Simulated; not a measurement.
**Phonons of LaSe (Fm-3m) against volume**

Aim: how the phonons of LaSe (Fm-3m) shift with volume, and the thermal expansion that follows.

Program: an electronic-structure code. Level of theory: DFT PBEsol, scalar-relativistic, plane waves, PAW; PAW set soft_1. Results are calculated unless marked as measured.

## Step 1: The starting structure

It takes space group Fm-3m (No. 225, cubic). The conventional cell has a = 6.019 Å, b = 6.019 Å, c = 6.019 Å, α = 90.00°, β = 90.00°, γ = 90.00°. Nearest to La lie 6 Se at 3.01 Å. Se has 6 La at 3.01 Å nearest. Farther neighbours and most contacts between anions are not listed.

## Step 2: Phonons on a q mesh

The cell comes from relaxations at this level that are not shown. Stability and thermal properties need the whole zone. Linear response on a 4×4×4 q mesh gives force constants as far as a supercell of that size would.

Contents of input.yaml:

```yaml
crystal:
  lattice:
    - [0.0, 3.0092936932, 3.0092936932]
    - [3.0092936932, 0.0, 3.0092936932]
    - [3.0092936932, 3.0092936932, 0.0]
  atoms:
    - { symbol: La, position: [0.0, 0.0, 0.0] }
    - { symbol: Se, position: [0.5, 0.5, 0.5] }
kpoints:
  mp_grid: { grid: [12, 12, 12] }
hamiltonian:
  xc: pbesol
  pseudopotentials: { kind: paw, paw: { folder: soft_1 }, xc_functional: pbe }
scf:
  occupations: { method: methfessel_paxton, width: 0.2 }
output:
  eigenvalues: true
phonons:
  method: dfpt
  qmesh: [4, 4, 4]
  temperatures: { t_max: 1000, t_step: 50 }
  qpath:
    path:
      - [[0.0, 0.0, 0.0], [0.5, 0.0, 0.5], [0.625, 0.25, 0.625]]
      - [[0.375, 0.375, 0.75], [0.0, 0.0, 0.0], [0.5, 0.5, 0.5], [0.5, 0.25, 0.75], [0.5, 0.0, 0.5]]
    npoints: 10
```

The run is started by

```
$ dft run input.yaml --threads 4 --pin off --max-ram 10240MiB --backend cpu --events-out ev --progress --plain --runs-dir out
```

Numbers of over 12 decimals in the logs are rounded to 6 here.

Log:

```text
Engine: dft, aarch64-unknown-linux-gnu
Pseudopotentials: kind: paw
Pseudopotential: La, paw, valence charge 11, recommended cutoff 420 eV (normal), soft_1/La.paw
Pseudopotential: Se, paw, valence charge 16, recommended cutoff 420 eV (normal), soft_1/Se.paw
Functional definition: PBEsol
  exchange = pbesol_x
  correlation = pbesol_c
Crystal: 2 atoms, lattice volume = 54.503 Å³
Basis set: ecut = 420 eV, 1067 PW (Γ), exchange–correlation on 60×60×60 points (8 copies of the dense FFT grid, shifted against one another)
Bands: 18, of which v1, the nominal top of the filled ones, is band 14 counted from 1 (13 counted from 0)
Symmetry: 48 space group operations
k-points: 72 of 1728
Non-local potential: La, projectors of the file, l = 0: 3, l = 1: 2, l = 2: 2, l = 3: 3
Non-local potential: Se, projectors of the file, l = 0: 2, l = 1: 2, l = 2: 3, l = 3: 1
PAW form: soft (Blöchl's): semilocal exchange-correlation on the pseudo side does not see the compensation charge
PAW frozen core: La, regenerated for the run's functional, and the local potential with it (the file was generated under x = pbe(κ = 0.804, μ = 0.219515), c = pbe(β = 0.066725))
PAW frozen core: Se, regenerated for the run's functional, and the local potential with it (the file was generated under x = pbe(κ = 0.804, μ = 0.219515), c = pbe(β = 0.066725))
PAW one-centre angular grid: La, 590 points (default); XC on 64 Gauss nodes
PAW one-centre angular grid: Se, 590 points (default); XC on 64 Gauss nodes
Initial density: superposition of atomic densities (chi_scale 0.1, normalization cell, long waves kept (reshape's long-wave potential 0.00 eV rms))
Initial wavefunctions: pseudopotential atomic-orbital guess
Functional: x = pbesol(κ = 0.804, μ = 0.123457), c = pbesol(β = 0.046)
SCF iter   1: F=—  HF=-11590.998670 eV  |F-HF|=—  |Δ(HF+E_count)|=         —  Δρ=6.31e-2  dr2=4.42e0  ethr=3.10e-3  ⟨swp⟩=5.8  Hψ=20272  notcnv=0  defer=15
automatic band count: the SCF goes on with 22 bands, as 18 were too few: they end inside the smearing window of the response
automatic band count: the SCF goes on with 30 bands, as 22 were too few: they end inside the smearing window of the response
preconditioner: auto → Kerker (q_TF=auto, 2.427 Å⁻¹)  [metal: Δε(μ)=0.019 eV  Ē_g=13.888 eV  σ=0.200 eV  W_gap=0.08  n_scr=14 (ndim 8)  ℏωp=19.5 eV  f_vac=0.000  D(μ)=2.08/eV (n_scr^D=14)]
SCF iter   2: F=—  HF=-11590.265295 eV  |F-HF|=—  |Δ(HF+E_count)|=   7.33e-1  S|Δr|=    0.00e0  Δρ=3.92e-2  dr2=1.75e0  ethr=3.10e-3  ⟨swp⟩=2.1  Hψ=3388  notcnv=0  defer=262
SCF iter   3: F=—  HF=-11589.793418 eV  |F-HF|=—  |Δ(HF+E_count)|=   4.72e-1  S|Δr|=    0.00e0  Δρ=1.18e-2  dr2=1.23e-1  ethr=3.10e-3  ⟨swp⟩=3.3  Hψ=3863  notcnv=0  defer=262
SCF iter   4: F=—  HF=-11589.754952 eV  |F-HF|=—  |Δ(HF+E_count)|=   3.85e-2  S|Δr|=    0.00e0  Δρ=7.09e-3  dr2=3.13e-2  ethr=4.56e-4  ⟨swp⟩=2.1  Hψ=4071  notcnv=0  defer=329
SCF iter   5: F=—  HF=-11589.745065 eV  |F-HF|=—  |Δ(HF+E_count)|=   9.89e-3  S|Δr|=    0.00e0  Δρ=2.48e-3  dr2=3.69e-3  ethr=1.16e-4  ⟨swp⟩=2.0  Hψ=3229  notcnv=0  defer=329
SCF iter   6: F=—  HF=-11589.744147 eV  |F-HF|=—  |Δ(HF+E_count)|=   9.18e-4  S|Δr|=    0.00e0  Δρ=5.76e-4  dr2=1.75e-4  ethr=1.37e-5  ⟨swp⟩=2.0  Hψ=2908  notcnv=0  defer=329
SCF iter   7: F=—  HF=-11589.744099 eV  |F-HF|=—  |Δ(HF+E_count)|=   4.76e-5  S|Δr|=    0.00e0  Δρ=8.56e-5  dr2=6.23e-6  ethr=6.48e-7  ⟨swp⟩=2.4  Hψ=2665  notcnv=0  defer=329
SCF iter   8: F=—  HF=-11589.744097 eV  |F-HF|=—  |Δ(HF+E_count)|=   1.81e-6  S|Δr|=    0.00e0  Δρ=1.94e-5  dr2=3.29e-7  ethr=2.31e-8  ⟨swp⟩=2.5  Hψ=2763  notcnv=0  defer=329
SCF iter   9: F=—  HF=-11589.744098 eV  |F-HF|=—  |Δ(HF+E_count)|=   3.31e-7  S|Δr|=    0.00e0  Δρ=4.39e-6  dr2=1.48e-8  ethr=1.22e-9  ⟨swp⟩=1.7  Hψ=2506  notcnv=0  defer=364
SCF iter  10: F=—  HF=-11589.744098 eV  |F-HF|=—  |Δ(HF+E_count)|=  7.64e-10  S|Δr|=    0.00e0  Δρ=5.53e-7  dr2=1.25e-10  ethr=5.47e-11  ⟨swp⟩=2.1  Hψ=2163  notcnv=0  defer=364
SCF iter  11: F=-11589.744098 eV  HF=-11589.744098 eV  |F-HF|=5.46e-12  |Δ(HF+E_count)|=  1.64e-11  S|Δr|=    0.00e0  Δρ=8.87e-8  dr2=4.97e-12  ethr=1.00e-12  ⟨swp⟩=12.8  Hψ=11505  notcnv=0
SCF 1 converged in 11 iterations: F = -11589.744098 eV  dr2 = 4.97e-12
  greatest PAW one-centre occupation: 1.000 electrons in one spin orbital (limit 2), on the Se atom at site 1 (counted from 0), in its partial waves of l = 2
phonons: the bands overlap, so this run is a metal and interpolates without the dipole-dipole term. If the crystal is really an insulator or semiconductor, its LO-TO splitting is missing
NSCF: frozen V_eff on 72 k-points
NSCF: frozen V_eff on 163 k-points
DFPT response loops at q = (0, 0, 0) (fractional): preconditioner auto → Kerker (q_TF=auto, 2.427 Å⁻¹) (partly filled bands, converged f_vac=0.000); β = 1.00, the filter's whole step (`scf.mixing.beta` (0.50) is not read by the response loops under this deck's `scf.mixing.preconditioner`; to damp them name `kerker` or `kerker_dos`, under which they read `scf.mixing.beta`, and type it under 1.00, their step now; both keys bind the ground state too); Broyden in place of MSR1
NSCF: frozen V_eff on 1872 k-points
DFPT response loops at q = (0, 0, 0.25) (fractional): mixed as the last ones told, above
NSCF: frozen V_eff on 952 k-points
DFPT response loops at q = (0, 0, -0.5) (fractional): mixed as the last ones told, above
NSCF: frozen V_eff on 1020 k-points
DFPT response loops at q = (0, 0.25, 0.25) (fractional): mixed as the last ones told, above
NSCF: frozen V_eff on 3456 k-points
DFPT response loops at q = (0, 0.25, -0.5) (fractional): mixed as the last ones told, above
NSCF: frozen V_eff on 1872 k-points
DFPT response loops at q = (0, 0.25, -0.25) (fractional): mixed as the last ones told, above
NSCF: frozen V_eff on 560 k-points
DFPT response loops at q = (0, -0.5, -0.5) (fractional): mixed as the last ones told, above
NSCF: frozen V_eff on 1020 k-points
DFPT response loops at q = (0.25, -0.5, -0.25) (fractional): mixed as the last ones told, above
SCF converged after 11 iterations
Stability not checked: this state was not tested for a lower state beside it, because cold or Methfessel-Paxton smearing, or corrected tetrahedra, fill the levels in a way that the test cannot read (fill_not_monotonic; see scf.lower_state_search)
Free energy (F): -11589.744098 eV
Harris-Foulkes:  -11589.744098 eV  (|F-HF|=5.46e-12)
Internal energy: -11589.745126 eV  (E = F + TS)
E sigma→0 (E₀):  -11589.744355 eV
Entropy (-TS):   0.001029 eV (0.514 meV/atom)
Fermi energy:    12.072143 eV
--- Per-component energies (eV) ---
  E_band       = -379.127229
  E_kinetic    = 299.108150
  E_local      = -2999.204030  (includes V_loc(G=0)·N_el)
  E_nonlocal   = -263.248840
  E_hartree    = 1543.008919
  E_xc         = -227.868487
  E_vxc        = -236.999256  (∫ρ·V_xc dr)
  E_paw        = -7416.112749  (= ΣΔE_a)
  E_vpaw       = -264.800709  (= ΣTr[D̂ρ^β])
  E_aug_tail   = -0.000368  (compensation charges beyond the density's cutoff)
  E_ewald      = -2526.605210
  E_core_change = 1.177488  (= ΣΔE_core)
  E_smearing   = 0.001029  (= −TS)
  E_closure    = 0.000000  (closes the sum)
  Σ components = -11589.744098   (vs F -11589.744098, Δ=0.00e0)
--- Band table (eV; the first three rows and the last of 72) ---
  k-point 0: bands = [... 10 lower, 9.1730, 9.1730, 9.1730, 12.1870, 12.1870, 12.1870, 13.1190, 13.1190, ... 12 higher]
  k-point 1: bands = [... 10 lower, 8.8737, 9.0071, 9.0071, 12.1622, 12.2854, 12.2854, 13.2822, 13.2822, ... 12 higher]
  k-point 2: bands = [... 10 lower, 8.2175, 8.6280, 8.6280, 12.1559, 12.5495, 12.5495, 13.5470, 13.5470, ... 12 higher]
  k-point 71: bands = [... 10 lower, 7.5598, 8.4113, 8.4113, 12.5466, 12.5466, 13.6710, 13.6710, 13.7356, ... 12 higher]
--- Phonons (Γ-DFPT): 2 representative perturbations + reference (Σ response iterations 6) ---
  ASR residual: 4.588e-5 → 0.000e0 eV/Å²; symmetrization residual: 6.563e-6 eV/Å²
  ASR residual per site (eV/Å²): 4.59e-5 4.17e-6
  Γ frequencies (cm⁻¹): 0.00 0.00 0.00 187.87 187.87 187.87
--- Phonons (arbitrary-q DFPT): 8 irreducible q on the 4×4×4 mesh ---
  q = [0.0000, 0.0000, 0.0000] (star 1, of the zone-centre solve; hermiticity 2.01e-6, symmetrization 4.17e-12): -0.00 -0.00 0.00 187.87 187.87 187.87
  q = [0.0000, 0.0000, 0.2500] (star 8, 2 solved perturbations on 936 of 1728 k-point pairs; hermiticity 4.42e-7, symmetrization 1.79e-12): 69.27 69.27 83.24 174.15 177.07 177.07
  q = [0.0000, 0.0000, -0.5000] (star 4, 2 solved perturbations on 476 of 1728 k-point pairs; hermiticity 1.11e-13, symmetrization 1.51e-12): 102.12 107.78 107.78 154.93 154.93 162.24
  q = [0.0000, 0.2500, 0.2500] (star 6, 4 solved perturbations in 1608 linear systems a pass and spin channel, the states on 510 of 1728 k-point pairs; hermiticity 1.00e-6, symmetrization 4.74e-13): 43.56 43.56 104.59 162.25 180.97 180.97
  q = [0.0000, 0.2500, -0.5000] (star 24, 4 solved perturbations in 5328 linear systems a pass and spin channel, the states on 1728 of 1728 k-point pairs; hermiticity 6.31e-7, symmetrization 3.97e-13): 81.78 85.50 87.71 168.43 169.37 170.17
  q = [0.0000, 0.2500, -0.2500] (star 12, 4 solved perturbations in 2892 linear systems a pass and spin channel, the states on 936 of 1728 k-point pairs; hermiticity 5.90e-7, symmetrization 4.39e-12): 57.19 104.68 108.66 159.25 161.26 175.13
  q = [0.0000, -0.5000, -0.5000] (star 3, 4 solved perturbations in 886 linear systems a pass and spin channel, the states on 280 of 1728 k-point pairs; hermiticity 1.79e-6, symmetrization 1.26e-12): 66.60 66.60 73.49 173.85 176.51 176.51
  q = [0.2500, -0.5000, -0.2500] (star 6, 4 solved perturbations in 1544 linear systems a pass and spin channel, the states on 510 of 1728 k-point pairs; hermiticity 1.57e-6, symmetrization 5.07e-12): 72.03 72.03 103.14 159.70 173.46 173.46
  sum rule: each row above includes the acoustic sum rule's correction from the zone centre's row sums; it moved no ω² by more than (0.30 cm⁻¹)²
  mesh force constants: q→R imaginary residual 5.53e-18; ASR residual 4.588e-5 → 0.000e0 eV/Å²; symmetrization residual 2.665e-15 eV/Å²
  interpolated dispersion: 62 rows × 6 modes
  density of states and harmonic sums: on the 20×20×20 q-mesh, interpolated from the force constants of a 4×4×4 supercell (no non-analytic term)
  largest difference from the sums on the solved wave vectors: F 1.37e-2 eV, S 1.77e-5 and C_V 4.01e-6 eV/K
  zero-point energy: 0.046794 eV/cell   skipped modes (ω ≤ 0): 3   left out of the sums: 6.25e-5 of the cell's modes: C_V's classical limit lies that fraction below 3 k_B per atom; for a crystal, a wire or a layer, F and S can be off by more, and a phonons.interpolated_qmesh denser along its periods is the remedy for the sampling
```

The job ended after 5.9 min (4 threads of Arm Neoverse V2, shared host; peak memory 5.3 GiB).

In the SCF lines HF is the Harris–Foulkes energy and dr2 the Hartree energy of the density residual, in eV; the loop may stop once dr2 is under the threshold and the program's other checks hold. Hψ counts applications of the Hamiltonian.

This step gave:

```
volume per atom                                            : 27.25 Å³
gap on the k-mesh                                          : 0 eV
sum-rule residual before enforcement                       : 4.59e-5 eV/Å²
lowest frequency on the path                               : 0 cm⁻¹
point group                                                : m-3m
highest frequency on the path or at a solved wavevector    : 187.9 cm⁻¹
mean frequency                                             : 125.8 cm⁻¹
Debye temperature (second moment)                          : 249 K
logarithmic mean frequency                                 : 115.9 cm⁻¹
highest optical mode at the zone centre (no LO-TO term)    : 187.9 cm⁻¹
lowest optical zone-centre mode                            : 187.9 cm⁻¹
lowest mode on the q mesh (acoustic modes at Γ apart)      : 43.56 cm⁻¹
zero-point energy per atom                                 : 23.4 meV
heat capacity at 300 K                                     : 24.11 J/(mol atoms K)
vibrational entropy at 300 K                               : 40.02 J/(mol atoms K)
edges of the widest gap between branches, on path and mesh : 108.7, 154.9 cm⁻¹
```

Frequencies (cm⁻¹) solved at each irreducible wavevector; negative means imaginary. Frequencies by wavevector, by row:

```tsv
q in reciprocal lattice units	star	mode 1	mode 2	mode 3	mode 4	mode 5	mode 6
0 0 0	1	0	0	0	187.9	187.9	187.9
0 0 0.25	8	69.3	69.3	83.2	174.2	177.1	177.1
0 0 -0.5	4	102.1	107.8	107.8	154.9	154.9	162.2
0 0.25 0.25	6	43.6	43.6	104.6	162.2	181	181
0 0.25 -0.5	24	81.8	85.5	87.7	168.4	169.4	170.2
0 0.25 -0.25	12	57.2	104.7	108.7	159.2	161.3	175.1
0 -0.5 -0.5	3	66.6	66.6	73.5	173.8	176.5	176.5
0.25 -0.5 -0.25	6	72	72	103.1	159.7	173.5	173.5
```

Symmetry leaves 8 wavevectors to solve. The lowest mode among them, the acoustic zeros apart, lies at q = (0, 0.25, 0.25) and is real, 43.6 cm⁻¹.

## Step 3: Relaxing at another volume, volume ratio 0.97

The volume is scaled by 0.97 and held; symmetry leaves nothing to relax, so this is a single point. The modes can then be followed against volume.

input.yaml, the sections that differ from step 2:

```yaml
crystal:
  lattice:
    - [0.0, 2.9788947088, 2.9788947088]
    - [2.9788947088, 0.0, 2.9788947088]
    - [2.9788947088, 2.9788947088, 0.0]
  atoms:
    - { symbol: La, position: [0.0, 0.0, 0.0] }
    - { symbol: Se, position: [0.5, 0.5, 0.5] }
output:
  forces: true
  stress: true
  eigenvalues: true
# kpoints, hamiltonian, scf: as in step 2
# phonons: removed
```

Log:

```text
[...]
Crystal: 2 atoms, lattice volume = 52.868 Å³
Basis set: ecut = 420 eV, 1037 PW (Γ), exchange–correlation on 60×60×60 points (8 copies of the dense FFT grid, shifted against one another)
Bands: 18, of which v1, the nominal top of the filled ones, is band 14 counted from 1 (13 counted from 0)
Symmetry: 48 space group operations
[...]
k-points: 72 of 1728
[...]
--- Band table (eV; the first three rows and the last of 72) ---
  k-point 0: bands = [... 10 lower, 9.5861, 9.5861, 9.5861, 12.5853, 12.5853, 12.5853, 13.5596, 13.5596]
  k-point 1: bands = [... 10 lower, 9.2802, 9.4104, 9.4104, 12.5624, 12.6881, 12.6881, 13.7379, 13.7379]
  k-point 2: bands = [... 10 lower, 8.6073, 9.0115, 9.0115, 12.5617, 12.9645, 12.9645, 14.0371, 14.0371]
  k-point 71: bands = [... 10 lower, 7.9140, 8.8501, 8.8501, 12.9766, 12.9766, 14.1918, 14.1918, 14.2590]
[key lines of the parts left out:]
SCF converged after 8 iterations
Free energy (F): -11589.731582 eV
Fermi energy:    12.477459 eV
P = ⅓ Tr σ = 2.5226 GPa (25.226 kbar)
```

It took 1.1 s on 4 threads; peak memory 0.4 GiB; 3.7 s of CPU time.

Numbers from this step:

- pressure: 2.523 GPa
- volume per atom: 26.43 Å³

The run ends at a pressure of 2.52 GPa.

## Step 4: Phonons at the other volume, volume ratio 0.97

The phonons are repeated at this volume on the same k and q meshes.

Changes to input.yaml since step 3:

```diff
@@ -16,4 +16,11 @@
 output:
-  forces: true
-  stress: true
   eigenvalues: true
+phonons:
+  method: dfpt
+  qmesh: [4, 4, 4]
+  temperatures: { t_max: 1000, t_step: 50 }
+  qpath:
+    path:
+      - [[0.0, 0.0, 0.0], [0.5, 0.0, 0.5], [0.625, 0.25, 0.625]]
+      - [[0.375, 0.375, 0.75], [0.0, 0.0, 0.0], [0.5, 0.5, 0.5], [0.5, 0.25, 0.75], [0.5, 0.0, 0.5]]
+    npoints: 10
```

Log:

```text
[...]
Crystal: 2 atoms, lattice volume = 52.868 Å³
Basis set: ecut = 420 eV, 1037 PW (Γ), exchange–correlation on 60×60×60 points (8 copies of the dense FFT grid, shifted against one another)
Bands: 18, of which v1, the nominal top of the filled ones, is band 14 counted from 1 (13 counted from 0)
Symmetry: 48 space group operations
k-points: 72 of 1728
[...]
SCF iter   1: F=—  HF=-11590.952047 eV  |F-HF|=—  |Δ(HF+E_count)|=         —  Δρ=6.25e-2  dr2=4.14e0  ethr=3.10e-3  ⟨swp⟩=5.9  Hψ=20386  notcnv=0  defer=11
[...]
SCF iter  11: F=-11589.731582 eV  HF=-11589.731582 eV  |F-HF|=3.64e-12  |Δ(HF+E_count)|=  7.28e-12  S|Δr|=    0.00e0  Δρ=8.56e-8  dr2=4.36e-12  ethr=1.00e-12  ⟨swp⟩=13.1  Hψ=11640  notcnv=0
SCF 1 converged in 11 iterations: F = -11589.731582 eV  dr2 = 4.36e-12
[...]
NSCF: frozen V_eff on 72 k-points
[...]
SCF converged after 11 iterations
[...]
Free energy (F): -11589.731582 eV
[...]
Internal energy: -11589.732646 eV  (E = F + TS)
E sigma→0 (E₀):  -11589.731848 eV
Entropy (-TS):   0.001064 eV (0.532 meV/atom)
Fermi energy:    12.477436 eV
[...]
--- Band table (eV; the first three rows and the last of 72) ---
  k-point 0: bands = [... 10 lower, 9.5860, 9.5860, 9.5860, 12.5853, 12.5853, 12.5853, 13.5596, 13.5596, ... 12 higher]
  k-point 1: bands = [... 10 lower, 9.2802, 9.4104, 9.4104, 12.5623, 12.6880, 12.6880, 13.7378, 13.7378, ... 12 higher]
  k-point 2: bands = [... 10 lower, 8.6073, 9.0115, 9.0115, 12.5617, 12.9644, 12.9644, 14.0370, 14.0370, ... 12 higher]
  k-point 71: bands = [... 10 lower, 7.9140, 8.8501, 8.8501, 12.9765, 12.9765, 14.1916, 14.1916, 14.2589, ... 12 higher]
[...]
ASR residual: 5.675e-5 → 0.000e0 eV/Å²; symmetrization residual: 5.236e-6 eV/Å²
  ASR residual per site (eV/Å²): 5.67e-5 1.04e-7
  Γ frequencies (cm⁻¹): 0.00 0.00 0.00 198.26 198.26 198.26
--- Phonons (arbitrary-q DFPT): 8 irreducible q on the 4×4×4 mesh ---
[...]
interpolated dispersion: 62 rows × 6 modes
[...]
```

The job ended after 5.8 min (4 threads; peak memory 5.1 GiB).

This step gave:

```
sum-rule residual before enforcement                       : 5.67e-5 eV/Å²
highest frequency on the path or at a solved wavevector    : 198.3 cm⁻¹
mean frequency                                             : 132.5 cm⁻¹
Debye temperature (second moment)                          : 263 K
logarithmic mean frequency                                 : 121.5 cm⁻¹
highest optical mode at the zone centre (no LO-TO term)    : 198.3 cm⁻¹
lowest optical zone-centre mode                            : 198.3 cm⁻¹
lowest mode on the q mesh (acoustic modes at Γ apart)      : 42.8 cm⁻¹
zero-point energy per atom                                 : 24.64 meV
heat capacity at 300 K                                     : 24.02 J/(mol atoms K)
vibrational entropy at 300 K                               : 38.89 J/(mol atoms K)
edges of the widest gap between branches, on path and mesh : 116.5, 162.8 cm⁻¹
```

Frequencies (cm⁻¹) solved at each irreducible wavevector; negative means imaginary. Frequencies by wavevector, by row:

```tsv
q in reciprocal lattice units	star	mode 1	mode 2	mode 3	mode 4	mode 5	mode 6
0 0 0	1	0	0	0	198.3	198.3	198.3
0 0 0.25	8	73.4	73.4	87.5	183.8	186.6	186.6
0 0 -0.5	4	111.2	114.5	114.5	162.8	162.8	169.9
0 0.25 0.25	6	42.8	42.8	112.4	170.3	191.7	191.7
0 0.25 -0.5	24	85.3	88.8	91.5	178.6	179.3	180.2
0 0.25 -0.25	12	56.4	111.7	116.5	167.1	169	186.2
0 -0.5 -0.5	3	66.7	66.7	74	185.6	187.6	187.6
0.25 -0.5 -0.25	6	72.2	72.2	110.4	167.6	184.9	184.9
```

The highest optical mode at the zone centre (no LO-TO term) is 198.3 cm⁻¹, +10.4 cm⁻¹ against the base run.

(Part 1 of 2 ends here.)

[Logs are printed without paths, hosts, clocks, repeated set-up lines and the standing remarks that a program may print on its own settings, such as how far it seeks lower states.]

[Hosts, paths, dates, database ids (printed as entryN), source tags and the programs' standing remarks are cut or masked in the printed files.]
